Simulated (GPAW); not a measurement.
**C K-edge XANES of Fe2C (Pnnm)**

What does one-electron theory with a core hole give for the C K edge of Fe2C (Pnnm)?

Calculated with GPAW 26.7.0; X-ray absorption from dipole matrix elements to empty bands, plane-wave PAW LDA.

Report form: the programs' logs are mostly left out.

## (1) Set-up

It takes space group Pnnm (No. 58, orthorhombic). Conventional cell: a = 4.271 Å, b = 4.722 Å, c = 2.835 Å, α = 90.00°, β = 90.00°, γ = 90.00°. Fe has 3 C at 1.92 to 1.94 Å nearest. Nearest to C lie 6 Fe at 1.92 to 1.94 Å. Farther neighbours are not listed.

As a file:

```
Fe C
1.0
     4.27100    0.00000    0.00000
     0.00000    4.72200    0.00000
     0.00000    0.00000    2.83500
Fe C
4 2
Cartesian
  3.2159 3.9724 1.4175
  1.0551 0.7496 1.4175
  3.1906 1.6114 0.0000
  1.0804 3.1106 0.0000
  2.1355 2.3610 1.4175
  0.0000 0.0000 0.0000
```

## (2) Ground state of the crystal

The ground state comes first: it tells whether the system has a gap, which decides how the excited electron is treated.

Contents of scf.py:

```python
import numpy as np
from ase import Atoms
from ase.parallel import parprint, paropen
from gpaw import GPAW, PW, FermiDirac, Mixer, MixerDif, setup_paths
from gpaw.test import gen
setup_paths.insert(0, '.')
gen('C', name='nch1s', xcname='LDA', corehole=(1, 0, 0), write_xml=True)
from gpaw.mpi import world
world.barrier()

atoms = Atoms('Fe4C2',
    cell=[[4.271, 0, 0],
     [0, 4.722, 0],
     [0, 0, 2.835]],
    scaled_positions=[[0.752951, 0.841252, 0.5],
     [0.247049, 0.158748, 0.5],
     [0.747049, 0.341252, 0],
     [0.252951, 0.658748, 0],
     [0.5, 0.5, 0.5],
     [0, 0, 0]],
    magmoms=[4.0, 4.0, 4.0, 4.0, 0.0, 0.0],
    pbc=True)
atoms.calc = calc = GPAW(legacy_gpaw=True, mode=PW(430, force_complex_dtype=True), xc='LDA', setups={4: 'nch1s'},
    kpts={'size': (6, 5, 9), 'gamma': True}, occupations=FermiDirac(0.05),
    charge=0, mixer=MixerDif(0.05, 8, 50), maxiter=150,
    convergence={'density': 0.0001, 'eigenstates': 1e-6}, txt='scf.txt')
energy = atoms.get_potential_energy() + calc.get_reference_energy()
ef = calc.get_fermi_level()
out = dict(energy=energy, fermi=ef, forces=atoms.get_forces().tolist(), magmoms=atoms.get_magnetic_moments().tolist())
parprint(f'all-electron energy {energy:.4f} eV, Fermi level {ef:.4f} eV')
ev = np.array([[calc.get_eigenvalues(k, s) for k in range(len(calc.get_ibz_k_points()))] for s in range(calc.get_number_of_spins())])
out['homo'], out['lumo'], out['counts'] = ev[ev < ef].max(), ev[ev > ef].min(), sorted(set((ev < ef).sum((0, 2)).tolist()))
out['filled'] = (ev[:, 0] < ef).sum(1).tolist()
import json
with paropen('out.json', 'w') as f:
    json.dump(out, f)
```

Run with:

```
OMP_NUM_THREADS=1 mpirun -n 4 gpaw python scf.py
```

It took 56 s on 4 MPI ranks of Intel Xeon Platinum 8375C at 2.90GHz (Ice Lake), shared host; peak memory 0.27 GiB; 3.7 min of CPU time.

The mesh shows no gap, so the system is treated as a metal and the core electron is put at the Fermi level (neutral cell).

Site moments (μB): 1.59, 1.59, 1.59, 1.59, -0.06, -0.06.

## (3) Reference energy of the supercell

The photon energy needs a difference of total energies, so the cell and mesh of the coming hole run are first run without a hole.

scf.py: that of step 2 with these lines changed.

```diff
@@ -10,16 +10,22 @@
 
-atoms = Atoms('Fe4C2',
-    cell=[[4.271, 0, 0],
-     [0, 4.722, 0],
-     [0, 0, 2.835]],
-    scaled_positions=[[0.752951, 0.841252, 0.5],
-     [0.247049, 0.158748, 0.5],
-     [0.747049, 0.341252, 0],
-     [0.252951, 0.658748, 0],
-     [0.5, 0.5, 0.5],
-     [0, 0, 0]],
-    magmoms=[4.0, 4.0, 4.0, 4.0, 0.0, 0.0],
+atoms = Atoms('Fe8C4',
+    cell=[[-4.271, 0, -2.835],
+     [4.271, 0, -2.835],
+     [0, -4.722, -2.835]],
+    scaled_positions=[[0.7941505, 0.5471015, 0.158748],
+     [0.2941505, 0.0471015, 0.158748],
+     [0.7058495, 0.9528985, 0.841252],
+     [0.2058495, 0.4528985, 0.841252],
+     [0.7971015, 0.5441505, 0.658748],
+     [0.2971015, 0.0441505, 0.658748],
+     [0.2028985, 0.4558495, 0.341252],
+     [0.7028985, 0.9558495, 0.341252],
+     [0.75, 0.25, 0.5],
+     [0.25, 0.75, 0.5],
+     [0, 0, 0],
+     [0.5, 0.5, 0]],
+    magmoms=[4.0, 4.0, 4.0, 4.0, 4.0, 4.0, 4.0, 4.0, 0.0, 0.0, 0.0, 0.0],
     pbc=True)
-atoms.calc = calc = GPAW(legacy_gpaw=True, mode=PW(430, force_complex_dtype=True), xc='LDA', setups={4: 'nch1s'},
-    kpts={'size': (6, 5, 9), 'gamma': True}, occupations=FermiDirac(0.05),
+atoms.calc = calc = GPAW(legacy_gpaw=True, mode=PW(430, force_complex_dtype=True), xc='LDA', setups={8: 'nch1s'},
+    kpts={'size': (4, 4, 4), 'gamma': True}, occupations=FermiDirac(0.1),
     charge=0, mixer=MixerDif(0.05, 8, 50), maxiter=150,
```

The job ended after 95 s (4 MPI ranks; peak memory 0.41 GiB).

Reference energy: -280659.948 eV with the cores included.

## (4) Spectrum with XCH, C atom 5

The holes are 5.1 Å apart. In GPAW the data set carries the hole's charge, so charge=0 means a charged cell and charge=-1 a neutral one. The excited electron is kept in the cell, where it fills the lowest empty states and screens the hole. After the field has converged, empty bands are computed with the density fixed and the dipole matrix elements are summed.

The absorber has 4 Fe at 1.92 Å and 2 Fe at 1.94 Å (octahedral, site symmetry 2/m).

Contents of xas.py:

```python
import numpy as np
from ase import Atoms
from ase.parallel import parprint, paropen
from gpaw import GPAW, PW, FermiDirac, Mixer, MixerDif, setup_paths
from gpaw.test import gen
setup_paths.insert(0, '.')
gen('C', name='fch1s', xcname='LDA', corehole=(1, 0, 1), write_xml=True)
from gpaw.mpi import world
world.barrier()

atoms = Atoms('Fe8C4',
    cell=[[-4.271, 0, -2.835],
     [4.271, 0, -2.835],
     [0, -4.722, -2.835]],
    scaled_positions=[[0.7941505, 0.5471015, 0.158748],
     [0.2941505, 0.0471015, 0.158748],
     [0.7058495, 0.9528985, 0.841252],
     [0.2058495, 0.4528985, 0.841252],
     [0.7971015, 0.5441505, 0.658748],
     [0.2971015, 0.0441505, 0.658748],
     [0.2028985, 0.4558495, 0.341252],
     [0.7028985, 0.9558495, 0.341252],
     [0.75, 0.25, 0.5],
     [0.25, 0.75, 0.5],
     [0, 0, 0],
     [0.5, 0.5, 0]],
    magmoms=[4.0, 4.0, 4.0, 4.0, 4.0, 4.0, 4.0, 4.0, 0.0, 0.0, 0.0, 0.0],
    pbc=True)
atoms.calc = calc = GPAW(legacy_gpaw=True, mode=PW(430, force_complex_dtype=True), xc='LDA', setups={8: 'fch1s'},
    kpts={'size': (4, 4, 4), 'gamma': True}, occupations=FermiDirac(0.1),
    charge=-1, mixer=MixerDif(0.05, 8, 50), maxiter=150,
    convergence={'density': 0.0001, 'eigenstates': 1e-6}, txt='scf.txt')
energy = atoms.get_potential_energy() + calc.get_reference_energy()
ef = calc.get_fermi_level()
out = dict(energy=energy, fermi=ef, forces=atoms.get_forces().tolist(), magmoms=atoms.get_magnetic_moments().tolist())
parprint(f'all-electron energy {energy:.4f} eV, Fermi level {ef:.4f} eV')
ev = np.array([[calc.get_eigenvalues(k, s) for k in range(len(calc.get_ibz_k_points()))] for s in range(calc.get_number_of_spins())])
out['homo'], out['lumo'], out['counts'] = ev[ev < ef].max(), ev[ev > ef].min(), sorted(set((ev < ef).sum((0, 2)).tolist()))
out['filled'] = (ev[:, 0] < ef).sum(1).tolist()

from ase.units import Ha
from gpaw.xas import dipole_matrix_elements
nb = int(calc.get_number_of_electrons() / 2) + 111
top, nb = nb, nb + 8 + nb // 12
nscf = calc.fixed_density(kpts={'size': (5, 5, 5), 'gamma': True}, nbands=nb,
    convergence={'bands': top, 'eigenstates': 5e-3}, maxiter=60, txt='nscf.txt')
cell = atoms.cell.array
ops = [cell.T @ U.T @ np.linalg.inv(cell.T) for U in nscf.wfs.kd.symmetry.op_scc]
E = np.arange(-6, 34, 0.1)
fwhm = np.interp(E, [4, 25], [0.9, 3.5])
Y, X, zero, highest = 0, 0, 1e9, 1e9
for spin in range(nscf.get_number_of_spins()):
    wfs = nscf.wfs
    mine = wfs.bd.get_slice()  # this rank's bands
    A = dipole_matrix_elements(wfs.setups[8])
    eps = np.zeros((wfs.kd.nibzkpts, nb))
    d = np.zeros((3, A.shape[1], wfs.kd.nibzkpts, nb), complex)
    for kpt in wfs.kpt_u:
        if kpt.s == spin and 8 in kpt.P_ani:
            eps[kpt.k, mine] = kpt.eps_n * Ha
            d[:, :, kpt.k, mine] = (kpt.weight * wfs.nspins / 2) ** 0.5 * np.inner(A, kpt.P_ani[8])
    world.sum(eps)
    world.sum(d)
    T = np.einsum('amkn,bmkn->abkn', d, d.conj()).real
    T = sum(np.einsum('ai,ijkn,bj->abkn', R, T, R) for R in ops) / len(ops)
    empty = eps > ef
    zero, highest = min(zero, eps[empty].min()), min(highest, eps[:, top - 1].min())
    lines = [(eps, T, empty)] if spin == 0 else lines + [(eps, T, empty)]
for eps, T, empty in lines:
    f = np.einsum('aakn->akn', T).reshape(3, -1)
    x = eps.ravel() - zero
    w = np.interp(x, E, fwhm) / 2.35482
    g = np.exp(-0.5 * ((E[:, None] - x) / w) ** 2) / (w * (2 * np.pi) ** 0.5)
    Y = Y + (f * empty.ravel()) @ g.T
    X = X + (f * ~empty.ravel()) @ g.T
out.update(E=E.round(2).tolist(), xas=Y.tolist(), xes=X.tolist(), zero=zero, valid=highest - zero, nk=len(eps), nb=nb)
for i in range(0, len(E), 10):
    parprint(f'{E[i]:7.2f}', *(f'{v:10.3e}' for v in Y[:, i]))
import json
with paropen('out.json', 'w') as f:
    json.dump(out, f)
```

Run with:

```
OMP_NUM_THREADS=1 mpirun -n 4 gpaw python xas.py
```

It took 4 min on 4 MPI ranks; peak memory 0.65 GiB; 16 min of CPU time.

The C K spectrum, C atom 5, excited-electron core hole (neutral cell) (energy from the lowest empty level; intensity scaled to a mean of 1 over the first 20 eV; polarised curves are means over the symmetry-equivalent atoms):

| E (eV) | isotropic | ε ∥ x | ε ∥ y | ε ∥ z |
| --- | --- | --- | --- | --- |
| -2.0 | 0.00 | 0.00 | 0.00 | 0.00 |
| -1.0 | 0.01 | 0.00 | 0.01 | 0.00 |
| 0.0 | 0.52 | 0.49 | 0.63 | 0.44 |
| 1.0 | 2.04 | 2.65 | 2.08 | 1.40 |
| 2.0 | 3.15 | 3.45 | 2.99 | 3.03 |
| 3.0 | 1.48 | 0.74 | 1.33 | 2.36 |
| 4.0 | 0.45 | 0.24 | 0.21 | 0.91 |
| 5.0 | 0.76 | 1.03 | 0.73 | 0.50 |
| 6.0 | 1.07 | 1.42 | 1.63 | 0.16 |
| 7.0 | 0.45 | 0.58 | 0.63 | 0.13 |
| 8.0 | 0.79 | 0.86 | 0.97 | 0.54 |
| 9.0 | 1.18 | 0.79 | 1.60 | 1.15 |
| 10.0 | 0.99 | 0.67 | 0.96 | 1.34 |
| 11.0 | 0.84 | 1.03 | 0.56 | 0.92 |
| 12.0 | 0.78 | 1.10 | 0.49 | 0.76 |
| 13.0 | 0.63 | 0.71 | 0.42 | 0.75 |
| 14.0 | 0.61 | 0.60 | 0.42 | 0.81 |
| 15.0 | 0.71 | 0.67 | 0.55 | 0.91 |
| 16.0 | 0.78 | 0.69 | 0.73 | 0.92 |
| 17.0 | 0.90 | 0.77 | 0.83 | 1.09 |
| 18.0 | 0.94 | 0.83 | 0.78 | 1.21 |
| 19.0 | 0.81 | 0.68 | 0.77 | 0.98 |
| 20.0 | 0.68 | 0.45 | 0.90 | 0.68 |
| 21.0 | 0.64 | 0.37 | 0.96 | 0.57 |
| 22.0 | 0.60 | 0.46 | 0.84 | 0.49 |
| 23.0 | 0.53 | 0.60 | 0.62 | 0.37 |
| 24.0 | 0.48 | 0.70 | 0.46 | 0.28 |
| 25.0 | 0.47 | 0.71 | 0.43 | 0.27 |
| 26.0 | 0.49 | 0.67 | 0.49 | 0.31 |
| 27.0 | 0.52 | 0.63 | 0.56 | 0.35 |
| 28.0 | 0.54 | 0.64 | 0.59 | 0.40 |
| 29.0 | 0.57 | 0.67 | 0.57 | 0.46 |
| 30.0 | 0.57 | 0.68 | 0.50 | 0.52 |
| 31.0 | 0.53 | 0.63 | 0.42 | 0.56 |
| 32.0 | 0.49 | 0.55 | 0.35 | 0.57 |

Main maxima below 24 eV (height): 1.9 eV (3.16), 5.8 eV (1.10), 9.1 eV (1.18) and 17.7 eV (0.95). A K edge sees empty p states; the first features are C p mixed into the empty d states of the Fe neighbours, and the broad ones above probably into the cations' higher empty bands.

The total-energy difference is 279.86 eV. The functional leaves an error in such absolute values: in the free atom LDA prices this hole 2.9 eV below PBE (computed apart), and PBE is itself good to a few eV.

## (5) Spectrum with FCH, C atom 5

The holes are 5.1 Å apart. In GPAW the data set carries the hole's charge, so charge=0 means a charged cell and charge=-1 a neutral one. The excited electron is left out and a uniform background balances the charge. After the field has converged, empty bands are computed with the density fixed and the dipole matrix elements are summed.

Changed against the first core-hole run: core hole to FCH.

xas.py: that of step 4 with these lines changed.

```diff
@@ -30,3 +30,3 @@
     kpts={'size': (4, 4, 4), 'gamma': True}, occupations=FermiDirac(0.1),
-    charge=-1, mixer=MixerDif(0.05, 8, 50), maxiter=150,
+    charge=0, mixer=MixerDif(0.05, 8, 50), maxiter=150,
     convergence={'density': 0.0001, 'eigenstates': 1e-6}, txt='scf.txt')
```

Run time: 4.2 min. Hardware: 4 MPI ranks; peak memory 0.65 GiB; 17 min of CPU time.

| E (eV) | first run | this run |
| --- | --- | --- |
| -2.0 | 0.00 | 0.00 |
| -1.0 | 0.01 | 0.00 |
| 0.0 | 0.52 | 0.51 |
| 1.0 | 2.04 | 1.97 |
| 2.0 | 3.15 | 3.11 |
| 3.0 | 1.48 | 1.69 |
| 4.0 | 0.45 | 0.47 |
| 5.0 | 0.76 | 0.65 |
| 6.0 | 1.07 | 1.09 |
| 7.0 | 0.45 | 0.53 |
| 8.0 | 0.79 | 0.67 |
| 9.0 | 1.18 | 1.14 |
| 10.0 | 0.99 | 1.05 |
| 11.0 | 0.84 | 0.84 |
| 12.0 | 0.78 | 0.80 |
| 13.0 | 0.63 | 0.65 |
| 14.0 | 0.61 | 0.59 |
| 15.0 | 0.71 | 0.68 |
| 16.0 | 0.78 | 0.76 |
| 17.0 | 0.90 | 0.86 |
| 18.0 | 0.94 | 0.94 |
| 19.0 | 0.81 | 0.85 |
| 20.0 | 0.68 | 0.70 |
| 21.0 | 0.64 | 0.64 |
| 22.0 | 0.60 | 0.61 |
| 23.0 | 0.53 | 0.54 |
| 24.0 | 0.48 | 0.48 |
| 25.0 | 0.47 | 0.47 |
| 26.0 | 0.49 | 0.48 |
| 27.0 | 0.52 | 0.51 |
| 28.0 | 0.54 | 0.53 |
| 29.0 | 0.57 | 0.56 |
| 30.0 | 0.57 | 0.57 |
| 31.0 | 0.53 | 0.54 |
| 32.0 | 0.49 | 0.50 |

Against the first run the r.m.s. difference is 6 %. The highest intensity below 16 eV goes from 1.9 eV (3.16) to 2.0 eV (3.11).

The photon energy of the zero moves by -0.10 eV.

## (6) Spectrum with HCH, C atom 5

The holes are 5.1 Å apart. The data set carries half a charge, which charge=0 leaves uncompensated but for the background. Half a hole is Slater's transition state, a compromise that weakens the attraction. After the field has converged, empty bands are computed with the density fixed and the dipole matrix elements are summed.

Changed against the first core-hole run: core hole from full to half.

xas.py: that of step 5 with these lines changed.

```diff
@@ -6,3 +6,3 @@
 setup_paths.insert(0, '.')
-gen('C', name='fch1s', xcname='LDA', corehole=(1, 0, 1), write_xml=True)
+gen('C', name='hch1s', xcname='LDA', corehole=(1, 0, 0.5), write_xml=True)
 from gpaw.mpi import world
@@ -28,3 +28,3 @@
     pbc=True)
-atoms.calc = calc = GPAW(legacy_gpaw=True, mode=PW(430, force_complex_dtype=True), xc='LDA', setups={8: 'fch1s'},
+atoms.calc = calc = GPAW(legacy_gpaw=True, mode=PW(430, force_complex_dtype=True), xc='LDA', setups={8: 'hch1s'},
     kpts={'size': (4, 4, 4), 'gamma': True}, occupations=FermiDirac(0.1),
```

It took 6 min on 4 MPI ranks; peak memory 0.69 GiB; 24 min of CPU time.

| E (eV) | first run | this run |
| --- | --- | --- |
| -2.0 | 0.00 | 0.00 |
| -1.0 | 0.01 | 0.00 |
| 0.0 | 0.52 | 0.34 |
| 1.0 | 2.04 | 1.16 |
| 2.0 | 3.15 | 2.49 |
| 3.0 | 1.48 | 2.35 |
| 4.0 | 0.45 | 0.84 |
| 5.0 | 0.76 | 0.65 |
| 6.0 | 1.07 | 1.14 |
| 7.0 | 0.45 | 0.64 |
| 8.0 | 0.79 | 0.53 |
| 9.0 | 1.18 | 1.08 |
| 10.0 | 0.99 | 1.14 |
| 11.0 | 0.84 | 0.94 |
| 12.0 | 0.78 | 0.86 |
| 13.0 | 0.63 | 0.70 |
| 14.0 | 0.61 | 0.59 |
| 15.0 | 0.71 | 0.67 |
| 16.0 | 0.78 | 0.75 |
| 17.0 | 0.90 | 0.85 |
| 18.0 | 0.94 | 0.96 |
| 19.0 | 0.81 | 0.92 |
| 20.0 | 0.68 | 0.78 |
| 21.0 | 0.64 | 0.70 |
| 22.0 | 0.60 | 0.66 |
| 23.0 | 0.53 | 0.59 |
| 24.0 | 0.48 | 0.52 |
| 25.0 | 0.47 | 0.49 |
| 26.0 | 0.49 | 0.49 |
| 27.0 | 0.52 | 0.52 |
| 28.0 | 0.54 | 0.54 |
| 29.0 | 0.57 | 0.57 |
| 30.0 | 0.57 | 0.58 |
| 31.0 | 0.53 | 0.56 |
| 32.0 | 0.49 | 0.52 |

The scaled spectrum changes by 28 % r.m.s. A shift of +0.4 eV leaves 11 %. The highest intensity below 16 eV goes from 1.9 eV (3.16) to 2.4 eV (2.76).

## (7) Reference energy of the supercell

The mesh changes for the next run, so it gets a reference energy of its own.

scf.py: that of step 3 with these lines changed.

```diff
@@ -29,3 +29,3 @@
 atoms.calc = calc = GPAW(legacy_gpaw=True, mode=PW(430, force_complex_dtype=True), xc='LDA', setups={8: 'nch1s'},
-    kpts={'size': (4, 4, 4), 'gamma': True}, occupations=FermiDirac(0.1),
+    kpts={'size': (1, 1, 1), 'gamma': True}, occupations=FermiDirac(0.1),
     charge=0, mixer=MixerDif(0.05, 8, 50), maxiter=150,
```

Run with:

```
OMP_NUM_THREADS=1 mpirun -n 4 gpaw python scf.py
```

Run time: 11 s. Hardware: 4 MPI ranks; peak memory 0.23 GiB; 43 s of CPU time.

The run finished; it serves as a test, and its numbers are not taken as the result.

## (8) Spectrum with XCH, C atom 5

Another set-up is tried: k mesh of the field to 1×1×1.

xas.py: that of step 6 with these lines changed.

```diff
@@ -6,3 +6,3 @@
 setup_paths.insert(0, '.')
-gen('C', name='hch1s', xcname='LDA', corehole=(1, 0, 0.5), write_xml=True)
+gen('C', name='fch1s', xcname='LDA', corehole=(1, 0, 1), write_xml=True)
 from gpaw.mpi import world
@@ -28,5 +28,5 @@
     pbc=True)
-atoms.calc = calc = GPAW(legacy_gpaw=True, mode=PW(430, force_complex_dtype=True), xc='LDA', setups={8: 'hch1s'},
-    kpts={'size': (4, 4, 4), 'gamma': True}, occupations=FermiDirac(0.1),
-    charge=0, mixer=MixerDif(0.05, 8, 50), maxiter=150,
+atoms.calc = calc = GPAW(legacy_gpaw=True, mode=PW(430, force_complex_dtype=True), xc='LDA', setups={8: 'fch1s'},
+    kpts={'size': (1, 1, 1), 'gamma': True}, occupations=FermiDirac(0.1),
+    charge=-1, mixer=MixerDif(0.05, 8, 50), maxiter=150,
     convergence={'density': 0.0001, 'eigenstates': 1e-6}, txt='scf.txt')
```

Run with:

```
OMP_NUM_THREADS=1 mpirun -n 4 gpaw python xas.py
```

It took 2.2 min on 4 MPI ranks; peak memory 0.63 GiB.

The run finished. A setting was moved off its sound value on purpose, so it serves as a test and not as the result.

The fault put into the input: the field is made at the zone centre alone.

Against the first run the r.m.s. difference is 12 %. The highest intensity below 16 eV goes from 1.9 eV (3.16) to 2.1 eV (3.11).

| E (eV) | first run | this run |
| --- | --- | --- |
| -2.0 | 0.00 | 0.00 |
| -0.5 | 0.10 | 0.08 |
| 1.0 | 2.04 | 1.73 |
| 2.5 | 2.48 | 2.82 |
| 4.0 | 0.45 | 0.51 |
| 5.5 | 1.04 | 0.91 |
| 7.0 | 0.45 | 0.57 |
| 8.5 | 1.06 | 0.94 |
| 10.0 | 0.99 | 1.06 |
| 11.5 | 0.82 | 0.83 |
| 13.0 | 0.63 | 0.66 |
| 14.5 | 0.66 | 0.63 |
| 16.0 | 0.78 | 0.76 |
| 17.5 | 0.94 | 0.91 |
| 19.0 | 0.81 | 0.85 |
| 20.5 | 0.65 | 0.66 |
| 22.0 | 0.60 | 0.61 |
| 23.5 | 0.50 | 0.51 |
| 25.0 | 0.47 | 0.47 |
| 26.5 | 0.50 | 0.50 |
| 28.0 | 0.54 | 0.53 |
| 29.5 | 0.57 | 0.57 |
| 31.0 | 0.53 | 0.54 |

## (9) Outcome

```yaml
absorber_and_edge: C K, atom 5 of the ground-state input (counted from 1)
surroundings: 4 Fe at 1.92 Å and 2 Fe at 1.94 Å (octahedral, site symmetry 2/m)
highest_intensity_below_16_ev: 1.9 eV above the zero, height 3.16
photon_energy_of_the_zero_spin_polarised_hole_raw: 279.9 eV (LDA puts this hole about 3 eV below PBE, itself good to a few eV)
```

The C K edge of atom 5, with 4 Fe at 1.92 Å and 2 Fe at 1.94 Å (octahedral, site symmetry 2/m), has its highest intensity of the first 16 eV at 1.9 eV above the zero, near 282 eV in photon energy (LDA puts this hole about 3 eV below PBE, itself good to a few eV), 3.2 times the mean level of the first 20 eV (Gaussian full width 0.9 eV up to 4 eV, rising linearly to 3.5 eV at 25 eV). Changing the core hole to FCH alters the shape by 6 % r.m.s., so the result is insensitive to this choice. Changing the core hole from full to half alters the shape by 28 % r.m.s., so the choice matters here. At the C K edge of atom 5 polarisation matters most near 2.9 eV, where the curves differ by 1.6 on this scale. The hole lies in one spin channel, while the script sums the empty states of both and takes the lower zero; where the two channels are split, this blurs and shifts the curve. The spins start ferromagnetically in a simple order, which needn't be the measured one; gap and edge can depend on it. The holes are only 5.1 Å apart, so the shape is probably not converged with cell size; no larger cell was run here. The mesh is coarse (0.30 Å⁻¹ between points), so small maxima may be mesh ripples. The structure is a published determination, not relaxed.

[Logs are printed without paths, hosts, clocks, repeated set-up lines and the standing remarks that a program may print on its own settings, such as how far it seeks lower states.]

[Hosts, paths, dates, database ids (printed as entryN), source tags and the programs' standing remarks are cut or masked in the printed files.]

[Lists of maxima count a maximum above −3 eV only where it reaches 4 % of the highest in the window and stands out from its surroundings by 2 % of it (1.5 % where it reaches 55 %); shoulders and weaker maxima are passed over, and of the rest the first, up to two pre-edge ones and the few strongest are named.]
